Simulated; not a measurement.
**Do the potentials matter for GW? SiO2 (P3_221) at Γ**

Wanted: the error that frozen cores and pseudisation leave in GW for SiO2 (P3_221).

Program: an electronic-structure code. Level of theory: G0W0 on PBE, plane waves, several kinds of atomic data. Results are calculated unless marked as measured.

### Step 1. The starting structure

It takes space group P3_221 (No. 154, trigonal). The conventional cell has a = 4.916 Å, b = 4.916 Å, c = 5.408 Å, α = 90.00°, β = 90.00°, γ = 120.00°. Nearest to Si lie 4 O at 1.61 Å. Nearest to O lie 2 Si at 1.61 Å. Farther neighbours and most contacts between anions are not listed.

Coordinates:

```cif
data_structure
_symmetry_space_group_name_H-M 'P 1'
_symmetry_Int_Tables_number 1
_cell_length_a 4.9164
_cell_length_b 4.9164
_cell_length_c 5.4084
_cell_angle_alpha 90.000
_cell_angle_beta 90.000
_cell_angle_gamma 120.000
_cell_volume 113.21
loop_
_atom_site_label
_atom_site_type_symbol
_atom_site_fract_x
_atom_site_fract_y
_atom_site_fract_z
_atom_site_occupancy
Si1 Si 0.46973 0.00000 0.66667 1
Si2 Si 0.00000 0.46973 0.33333 1
Si3 Si 0.53027 0.53027 0.00000 1
O4 O 0.41354 0.26758 0.78558 1
O5 O 0.73242 0.14596 0.45225 1
O6 O 0.85404 0.58646 0.11891 1
O7 O 0.26758 0.41354 0.21442 1
O8 O 0.14596 0.73242 0.54775 1
O9 O 0.58646 0.85404 0.88109 1
```

The cell and positions come from the Crystallography Open Database and are kept as given unless a step says otherwise.

### Step 2. PAW set soft_1 data

Now the one-shot GW correction: screening in the RPA, then the self-energy of the levels asked for. This step takes PAW set soft_1 files.

This step: G0W0 on PBE, plane waves, PAW; PAW set soft_1.

File input.yaml:

```yaml
crystal:
  lattice:
    - [4.91636, 0.0, 0.0]
    - [-2.45818, 4.2576926541, 0.0]
    - [0.0, 0.0, 5.4084]
  atoms:
    - { symbol: Si, position: [0.46973, 0.0, 0.6666666667] }
    - { symbol: Si, position: [0.0, 0.46973, 0.3333333333] }
    - { symbol: Si, position: [0.53027, 0.53027, 0.0] }
    - { symbol: O, position: [0.41354, 0.26758, 0.78558] }
    - { symbol: O, position: [0.73242, 0.14596, 0.4522466667] }
    - { symbol: O, position: [0.85404, 0.58646, 0.1189133333] }
    - { symbol: O, position: [0.26758, 0.41354, 0.21442] }
    - { symbol: O, position: [0.14596, 0.73242, 0.5477533333] }
    - { symbol: O, position: [0.58646, 0.85404, 0.8810866667] }
kpoints:
  mp_grid: { grid: [3, 3, 2] }
hamiltonian:
  xc: pbe
  pseudopotentials: { kind: paw, paw: { folder: soft_1 } }
scf:
  occupations: { method: fixed }
gw:
  n_empty_bands: 472
  ecut_chi: 150.0
  qp_bands: [v6, c3]
  qp_kpoints: [[0, 0, 0]]
  screening: { model: contour_deformation }
```

Launch:

```bash
> dft run input.yaml --threads 3 --pin off --max-ram 92160MiB --backend cuda --events-out ev --progress --plain --runs-dir out --devices 1 --max-vram 13GiB
```

Numbers of over 12 decimals in the logs are rounded to 6 here.

Output:

```text
GPUs: using 1 of 1 available (devices: 1).
Engine: dft, x86_64-unknown-linux-gnu
Pseudopotentials: kind: paw
Pseudopotential: Si, paw, valence charge 4, recommended cutoff 420 eV (normal), soft_1/Si.paw
Pseudopotential: O, paw, valence charge 6, recommended cutoff 420 eV (normal), soft_1/O.paw
Functional definition: PBE
  parameter kappa = 0.804
  parameter beta = 0.066725
  exchange = pbe_x(kappa = kappa, mu = beta*pi^2/3)
  correlation = pbe_c(beta = beta)
device memory: the entry about to start is reckoned to put 1.7 GiB on a device that reports 52.5 GiB free (of which the cap on the GPU budget leaves the run 13.0 GiB)
GPU FFT provider: cuFFT
GPU libraries: cuBLAS 13.8.2, cuFFT 12.4.0, cuSOLVER 12.3.4
Crystal: 9 atoms, lattice volume = 113.211 Å³
Basis set: ecut = 420 eV, 2209 PW (Γ)
Bands: 33, of which v1, the nominal top of the filled ones, is band 24 counted from 1 (23 counted from 0)
Symmetry: 6 space group operations
Space group: P3221 (ITA 154), of the structure as read, at distance tolerance 4.8e-5 Å
k-points: 6 of 18 (time reversal used)
Non-local potential: Si, projectors of the file, l = 0: 2, l = 1: 2, l = 2: 1
Non-local potential: O, projectors of the file, l = 0: 2, l = 1: 2, l = 2: 1
PAW form: soft (Blöchl's): semilocal exchange-correlation on the pseudo side does not see the compensation charge
PAW one-centre angular grid: Si, 110 points (default); XC on 64 Gauss nodes
PAW one-centre angular grid: O, 110 points (default); XC on 64 Gauss nodes
Initial density: superposition of atomic densities (chi_scale 0.1, normalization cell, long waves kept (reshape's long-wave potential 0.01 eV rms))
Initial wavefunctions: pseudopotential atomic-orbital guess
GPU buffer pool allocated for 51840 grid points (all kernels)
GPU transforms: local potential and band sums: pruned to the plane-wave sphere, on 36×36×40
Functional: x = pbe(κ = 0.804, μ = 0.219515), c = pbe(β = 0.066725)
SCF iter   1: F=—  HF=-5327.299608 eV  |F-HF|=—  |Δ(HF+E_count)|=         —  Δρ=1.35e-1  dr2=1.84e1  ethr=3.10e-3  ⟨swp⟩=5.0  Hψ=848  notcnv=0  defer=33
preconditioner: auto → Resta (q_TF=auto, 2.365 Å⁻¹)  ε∞=2.8  [insulator: Δε(μ)=7.394 eV  Ē_g=18.266 eV  n_scr=22 (ndim 8)  ℏωp=24.2 eV  f_vac=0.003  ε∞_Penn≈2.8]
SCF iter   2: F=—  HF=-5322.208599 eV  |F-HF|=—  |Δ(HF+E_count)|=    5.09e0  Δρ=4.39e-2  dr2=9.32e-1  ethr=3.10e-3  ⟨swp⟩=3.7  Hψ=537  notcnv=0  defer=34
SCF iter   3: F=—  HF=-5322.144841 eV  |F-HF|=—  |Δ(HF+E_count)|=   6.38e-2  Δρ=2.18e-2  dr2=2.99e-1  ethr=1.94e-3  ⟨swp⟩=2.0  Hψ=199  notcnv=0  defer=39
SCF iter   4: F=—  HF=-5322.162793 eV  |F-HF|=—  |Δ(HF+E_count)|=   1.80e-2  Δρ=1.61e-3  dr2=2.23e-3  ethr=6.23e-4  ⟨swp⟩=3.0  Hψ=344  notcnv=0  defer=39
SCF iter   5: F=—  HF=-5322.167255 eV  |F-HF|=—  |Δ(HF+E_count)|=   4.46e-3  Δρ=3.19e-4  dr2=1.31e-4  ethr=4.65e-6  ⟨swp⟩=3.0  Hψ=327  notcnv=0  defer=40
SCF iter   6: F=—  HF=-5322.167408 eV  |F-HF|=—  |Δ(HF+E_count)|=   1.53e-4  Δρ=6.39e-5  dr2=6.34e-6  ethr=2.73e-7  ⟨swp⟩=2.0  Hψ=313  notcnv=0  defer=40
SCF iter   7: F=—  HF=-5322.167423 eV  |F-HF|=—  |Δ(HF+E_count)|=   1.50e-5  Δρ=1.14e-5  dr2=1.33e-7  ethr=1.32e-8  ⟨swp⟩=2.0  Hψ=355  notcnv=0  defer=38
SCF iter   8: F=-5322.167423 eV  HF=-5322.167423 eV  |F-HF|=8.93e-9  |Δ(HF+E_count)|=   4.24e-7  Δρ=2.24e-6  dr2=5.86e-9  ethr=2.08e-10  ⟨swp⟩=13.8  Hψ=1085  notcnv=0
SCF 1 converged in 8 iterations: F = -5322.167423 eV  dr2 = 5.86e-9
[...]
device memory: the entry about to start is reckoned to put 2.5 GiB on a device that reports 55.2 GiB free (of which the cap on the GPU budget leaves the run 13.0 GiB)
NSCF: frozen V_eff on 6 k-points
[...]
device memory: the entry about to start is reckoned to put 6.5 GiB on a device that reports 55.3 GiB free (of which the cap on the GPU budget leaves the run 13.0 GiB)
NSCF: frozen V_eff on 6 k-points
G₀W₀ screening: q 1/6
[... further progress lines ...]
device memory: the entry about to start is reckoned to put 0.5 GiB on a device that reports 54.5 GiB free (of which the cap on the GPU budget leaves the run 13.0 GiB)
NSCF: frozen V_eff on 1 k-points
device memory: the entry about to start is reckoned to put 0.5 GiB on a device that reports 54.5 GiB free (of which the cap on the GPU budget leaves the run 13.0 GiB)
NSCF: frozen V_eff on 1 k-points
SCF converged after 8 iterations
Free energy (F): -5322.167423 eV
Harris-Foulkes:  -5322.167423 eV  (|F-HF|=8.93e-9)
Internal energy: -5322.167423 eV  (E = F + TS)
E sigma→0 (E₀):  -5322.167423 eV
Fermi energy:    2.505111 eV
--- Per-component energies (eV) ---
  E_band       = -206.878681
  E_kinetic    = 1169.963210
  E_local      = -2935.005507  (includes V_loc(G=0)·N_el)
  E_nonlocal   = 381.281294
  E_hartree    = 1074.946104
  E_xc         = -603.964658
  E_vxc        = -698.097890  (∫ρ·V_xc dr)
  E_paw        = -2519.095234  (= ΣΔE_a)
  E_vpaw       = -274.916968  (= ΣTr[D̂ρ^β])
  E_aug_tail   = 0.005008  (compensation charges beyond the density's cutoff)
  E_ewald      = -1890.297640
  E_smearing   = -0.000000  (= −TS)
  E_closure    = 0.000000  (closes the sum)
  Σ components = -5322.167423   (vs F -5322.167423, Δ=0.00e0)
--- Band table (eV; the first three rows and the last of 6) ---
  k-point 0: bands = [... 20 lower, 1.5022, 1.8188, 2.1902, 2.1902, 8.4980, 11.8263, 11.8263, 12.2815, ... 5 higher]
  k-point 1: bands = [... 20 lower, 1.3001, 2.2897, 2.2897, 2.4144, 10.4512, 10.4512, 11.5719, 12.2627, ... 5 higher]
  k-point 2: bands = [... 20 lower, 1.4883, 1.6807, 2.2614, 2.4140, 9.9249, 11.8279, 11.9534, 12.4456, ... 5 higher]
  k-point 5: bands = [... 20 lower, 1.5721, 1.7430, 1.9222, 1.9222, 11.5197, 12.3044, 12.3044, 12.6083, ... 5 higher]
--- G₀W₀: contour deformation, 6 samples at zero and on the imaginary axis and 1 off it, 18 q-points, 472 empty bands' worth ---
  eigenvalues of the whole cell's RPA ε∞ on this k-mesh (on a slab, of 1 + 4πα/V) = 2.3399, 2.3399, 2.3698; static W/v taken at q = 0 is 0.425126
  bands read: the sum over 496 bands ends inside a degenerate multiplet in 1 slot, whose members it reads at an even weight; the widest, k=1: bands 496 to 497 (counted from 1) at 1/2 each
    ik  band        ε_KS         Σx   Σc(E_QP)       V_xc       Z   E_QP_lin       E_QP  E_QP is
     0    19      1.0530   -26.1811     4.1687   -20.0626  0.8050    -0.9300    -0.8967  root
     0    20      1.5022   -25.9874     4.2261   -19.7890  0.8043    -0.5044    -0.4699  root
     0    21      1.5022   -25.9874     4.2261   -19.7890  0.8043    -0.5044    -0.4699  root
     0    22      1.8188   -26.4150     4.1953   -20.3059  0.8049    -0.1263    -0.0950  root
     0    23      2.1902   -26.3096     4.1166   -20.3197  0.8064     0.2879     0.3170  root
     0    24      2.1902   -26.3096     4.1166   -20.3197  0.8064     0.2879     0.3170  root
     0    25      8.4980    -7.7913    -3.4793   -12.4214  0.8654     9.6552     9.6487  root
     0    26     11.8263    -6.6168    -3.9463   -11.9634  0.8581    13.2384    13.2266  root
     0    27     11.8263    -6.6168    -3.9463   -11.9634  0.8581    13.2384    13.2266  root
```

The job ended after 12 s (1 × NVIDIA H100 80GB HBM3 (shared by 6 runs) with 3 threads of AMD EPYC 7R13 (Zen 3), shared host; peak memory 1.3 GiB).

In the SCF lines HF is the Harris–Foulkes energy and dr2 the Hartree energy of the density residual, in eV; the loop may stop once dr2 is under the threshold and the program's other checks hold. Hψ counts applications of the Hamiltonian.

Numbers from this step:

```
bands summed                                 : 496
RPA ε∞ on this mesh (eigenvalues)            : 2.340, 2.340, 2.370
plane waves in the screening matrix          : 455
q-points in the mesh                         : 18
least direct G0W0 gap on the computed points : 9.332 eV
```

### Step 3. Hard PAW data

This step: G0W0 on PBE, plane waves, PAW.

input.yaml: that of step 2 with these lines changed.

```diff
@@ -19,3 +19,3 @@
   xc: pbe
-  pseudopotentials: { kind: paw, paw: { folder: soft_1 } }
+  pseudopotentials: { kind: paw, source: dft }
 scf:
```

Output:

```text
GPUs: using 1 of 1 available (devices: 1).
[...]
GPU FFT provider: cuFFT
GPU libraries: cuBLAS 13.8.2, cuFFT 12.4.0, cuSOLVER 12.3.4
Crystal: 9 atoms, lattice volume = 113.211 Å³
Basis set: ecut = 930 eV, 7287 PW (Γ)
Bands: 33, of which v1, the nominal top of the filled ones, is band 24 counted from 1 (23 counted from 0)
[... 1 set-up line left out ...]
[...]
k-points: 6 of 18 (time reversal used)
[...]
GPU buffer pool allocated for 230400 grid points (all kernels)
[...]
SCF iter   1: F=—  HF=-5327.205237 eV  |F-HF|=—  |Δ(HF+E_count)|=         —  Δρ=1.37e-1  dr2=1.86e1  ethr=3.10e-3  ⟨swp⟩=5.8  Hψ=966  notcnv=0  defer=34
[...]
SCF iter   7: F=-5321.878669 eV  HF=-5321.878669 eV  |F-HF|=2.60e-7  |Δ(HF+E_count)|=   1.07e-5  Δρ=8.55e-6  dr2=7.70e-8  ethr=2.08e-10  ⟨swp⟩=15.3  Hψ=1361  notcnv=0
SCF 1 converged in 7 iterations: F = -5321.878669 eV  dr2 = 7.70e-8
[...]
NSCF: frozen V_eff on 6 k-points
[...]
G₀W₀ screening: q 1/6
[... further progress lines ...]
[...]
SCF converged after 7 iterations
Free energy (F): -5321.878669 eV
[...]
Internal energy: -5321.878669 eV  (E = F + TS)
E sigma→0 (E₀):  -5321.878669 eV
Fermi energy:    2.523857 eV
[...]
--- Band table (eV; the first three rows and the last of 6) ---
  k-point 0: bands = [... 20 lower, 1.5192, 1.8355, 2.2086, 2.2086, 8.5188, 11.8383, 11.8383, 12.2966, ... 5 higher]
  k-point 1: bands = [... 20 lower, 1.3157, 2.3076, 2.3076, 2.4335, 10.4713, 10.4713, 11.5843, 12.2758, ... 5 higher]
  k-point 2: bands = [... 20 lower, 1.5049, 1.6984, 2.2798, 2.4325, 9.9454, 11.8411, 11.9615, 12.4574, ... 5 higher]
  k-point 5: bands = [... 20 lower, 1.5890, 1.7602, 1.9404, 1.9404, 11.5283, 12.3190, 12.3190, 12.6257, ... 5 higher]
[...]
0    19      1.0680   -26.1222     4.1286   -20.0299  0.8048    -0.9293    -0.8956  root
     0    20      1.5192   -25.9751     4.1909   -19.7785  0.8042    -0.5221    -0.4863  root
     0    21      1.5192   -25.9751     4.1909   -19.7785  0.8042    -0.5221    -0.4863  root
     0    22      1.8355   -26.4059     4.1593   -20.2969  0.8048    -0.1467    -0.1141  root
     0    23      2.2086   -26.2991     4.0790   -20.3093  0.8063     0.2676     0.2979  root
     0    24      2.2086   -26.2991     4.0790   -20.3093  0.8063     0.2676     0.2979  root
     0    25      8.5188    -7.7952    -3.4802   -12.4291  0.8654     9.6790     9.6725  root
     0    26     11.8383    -6.5148    -3.9741   -11.9051  0.8579    13.2665    13.2544  root
     0    27     11.8383    -6.5148    -3.9741   -11.9051  0.8579    13.2665    13.2544  root
```

Elapsed: 21 s, on 1 × NVIDIA H100 80GB HBM3 (shared by 6 runs) with 3 threads; peak memory 1.7 GiB.

This step gave:

| Item | Value |
| --- | --- |
| bands summed | 496 |
| RPA ε∞ on this mesh (eigenvalues) | 2.337, 2.337, 2.367 |
| plane waves in the screening matrix | 455 |
| q-points in the mesh | 18 |
| least direct G0W0 gap on the computed points | 9.375 eV |

### Step 4. Norm-conserving data

This step: G0W0 on PBE, plane waves, norm-conserving pseudopotentials.

input.yaml: that of step 3 with these lines changed.

```diff
@@ -19,3 +19,3 @@
   xc: pbe
-  pseudopotentials: { kind: paw, source: dft }
+  pseudopotentials: { kind: nc }
 scf:
```

Output:

```text
GPUs: using 1 of 1 available (devices: 1).
[...]
GPU FFT provider: cuFFT
GPU libraries: cuBLAS 13.8.2, cuFFT 12.4.0, cuSOLVER 12.3.4
Crystal: 9 atoms, lattice volume = 113.211 Å³
Basis set: ecut = 1240 eV, 11197 PW (Γ)
Bands: 33, of which v1, the nominal top of the filled ones, is band 24 counted from 1 (23 counted from 0)
[... 1 set-up line left out ...]
[...]
k-points: 6 of 18 (time reversal used)
[...]
0    22      1.8352   -26.4270     4.1731   -20.3065  0.8047    -0.1446    -0.1121  root
     0    23      2.2022   -26.3248     4.0939   -20.3202  0.8061     0.2613     0.2916  root
     0    24      2.2022   -26.3248     4.0939   -20.3202  0.8061     0.2613     0.2916  root
     0    25      8.5186    -7.8228    -3.4808   -12.4670  0.8652     9.6887     9.6821  root
     0    26     11.8273    -6.6136    -3.9565   -11.9699  0.8581    13.2389    13.2271  root
     0    27     11.8273    -6.6136    -3.9565   -11.9699  0.8581    13.2389    13.2271  root
[key lines of the parts left out:]
SCF converged after 8 iterations
Free energy (F): -3140.817473 eV
Fermi energy:    2.518987 eV
```

It took 17 s on 1 × NVIDIA H100 80GB HBM3 (shared by 6 runs) with 3 threads; peak memory 2 GiB; 24 s of CPU time.

Numbers from this step:

- bands summed: 496
- RPA ε∞ on this mesh (eigenvalues): 2.339, 2.339, 2.369
- plane waves in the screening matrix: 455
- least direct G0W0 gap on the computed points: 9.390 eV

### Step 5. All-electron data

This step: G0W0 on PBE, plane waves, all-electron datasets made for the crystal.

input.yaml: that of step 4 with these lines changed.

```diff
@@ -19,3 +19,3 @@
   xc: pbe
-  pseudopotentials: { kind: nc }
+  pseudopotentials: { kind: all_electron }
 scf:
```

Output:

```text
GPUs: using 1 of 1 available (devices: 1).
[...]
GPU FFT provider: cuFFT
GPU libraries: cuBLAS 13.8.2, cuFFT 12.4.0, cuSOLVER 12.3.4
Crystal: 9 atoms, lattice volume = 113.211 Å³
Basis set: ecut = 2640 eV, 34911 PW (Γ), exchange–correlation on 180×180×192 points (8 copies of the dense FFT grid, shifted against one another)
Bands: 54, of which v1, the nominal top of the filled ones, is band 45 counted from 1 (44 counted from 0)
[...]
0    43      2.7396   -26.4121     4.1644   -20.2979  0.8056     0.7575     0.7899  root
     0    44      3.1123   -26.3070     4.0875   -20.3105  0.8071     1.1733     1.2034  root
     0    45      3.1123   -26.3070     4.0875   -20.3105  0.8071     1.1733     1.2034  root
     0    46      9.4254    -7.7844    -3.5196   -12.4147  0.8661    10.5421    10.5361  root
     0    47     12.7406    -6.5805    -4.0176   -11.9348  0.8590    14.0878    14.0773  root
     0    48     12.7406    -6.5805    -4.0176   -11.9348  0.8590    14.0878    14.0773  root
[key lines of the parts left out:]
SCF converged after 8 iterations
Free energy (F): -35977.152358 eV
Fermi energy:    3.427979 eV
```

It took 45 s on 1 × NVIDIA H100 80GB HBM3 (shared by 6 runs) with 3 threads; peak memory 3.8 GiB.

This step gave:

- bands summed: 517
- RPA ε∞ on this mesh (eigenvalues): 2.351, 2.351, 2.382
- plane waves in the screening matrix: 455
- least direct G0W0 gap on the computed points: 9.333 eV

### Step 6. The levels at Γ

PBE levels at Γ, in eV from the top filled level at Γ, which need not be the valence top:

```
band  PAW set soft_1  hard PAW  norm-conserving  all-electron
  v6          -1.137    -1.141           -1.144        -1.143
  v5          -0.688    -0.689           -0.683        -0.689
  v4          -0.688    -0.689           -0.683        -0.689
  v3          -0.371    -0.373           -0.367        -0.373
  v2           0.000     0.000            0.000         0.000
  v1           0.000     0.000            0.000         0.000
  c1           6.308     6.310            6.316         6.313
  c2           9.636     9.630            9.625         9.628
  c3           9.636     9.630            9.625         9.628
```

G0W0 levels at Γ, in eV from the top filled level at Γ, which need not be the valence top:

```
band  PAW set soft_1  hard PAW  norm-conserving  all-electron
  v6          -1.214    -1.194           -1.219        -1.221
  v5          -0.787    -0.784           -0.778        -0.786
  v4          -0.787    -0.784           -0.778        -0.786
  v3          -0.412    -0.412           -0.404        -0.413
  v2           0.000     0.000            0.000         0.000
  v1           0.000     0.000            0.000         0.000
  c1           9.332     9.375            9.390         9.333
  c2          12.910    12.957           12.935        12.874
  c3          12.910    12.957           12.935        12.874
```

Times are wall times on 1 × NVIDIA H100 80GB HBM3 (shared by 6 runs) with 3 threads of AMD EPYC 7R13 (Zen 3), shared host, good to a factor of about two.

```csv
data,cutoff (eV),plane waves,electrons,time,host memory (GiB)
PAW set soft_1,420,2209,48.0,12 s,1.3
hard PAW,930,7287,48.0,21 s,1.7
norm-conserving,1240,11197,48.0,17 s,2.0
all-electron,2640,34911,90.0,45 s,3.8
```

### Step 7. Summary of results

| Quantity | Value |
| --- | --- |
| PAW set soft_1 | direct gap at Γ 9.33 eV (start 6.31 eV) |
| hard PAW | direct gap at Γ 9.37 eV (start 6.31 eV) |
| norm-conserving | direct gap at Γ 9.39 eV (start 6.32 eV) |
| all-electron | direct gap at Γ 9.33 eV (start 6.31 eV) |
| settings | 3×3×2 mesh, 472 empty bands, screening to 150 eV |

**Reading.** Against the all-electron run, the direct G0W0 gap at Γ differs by −0.001 eV (PAW set soft_1), +0.04 eV (hard PAW) and +0.06 eV (norm-conserving), and the starting gap by −0.01, −0.003 and +0.003 eV. The largest difference in any level is +0.08 eV, for c2 on hard PAW data. All runs share mesh, empty bands and screening cutoff, which are modest; harder data converge more slowly in bands, so part of the differences is basis error.

[Paths, hosts, dates, memory and timing lines, banners, echoed tables and standing remarks are left out of the program output.]

[Logs are printed without paths, hosts, clocks, repeated set-up lines and the standing remarks that a program may print on its own settings, such as how far it seeks lower states.]

[Runs of the session that timed out or met a known fault of the program may be left out.]

[Cells called generated may have been cut or substituted from an entry of the Crystallography Open Database or the Materials Project.]

[Hosts, paths, dates, database ids (printed as entryN), source tags and the programs' standing remarks are cut or masked in the printed files.]
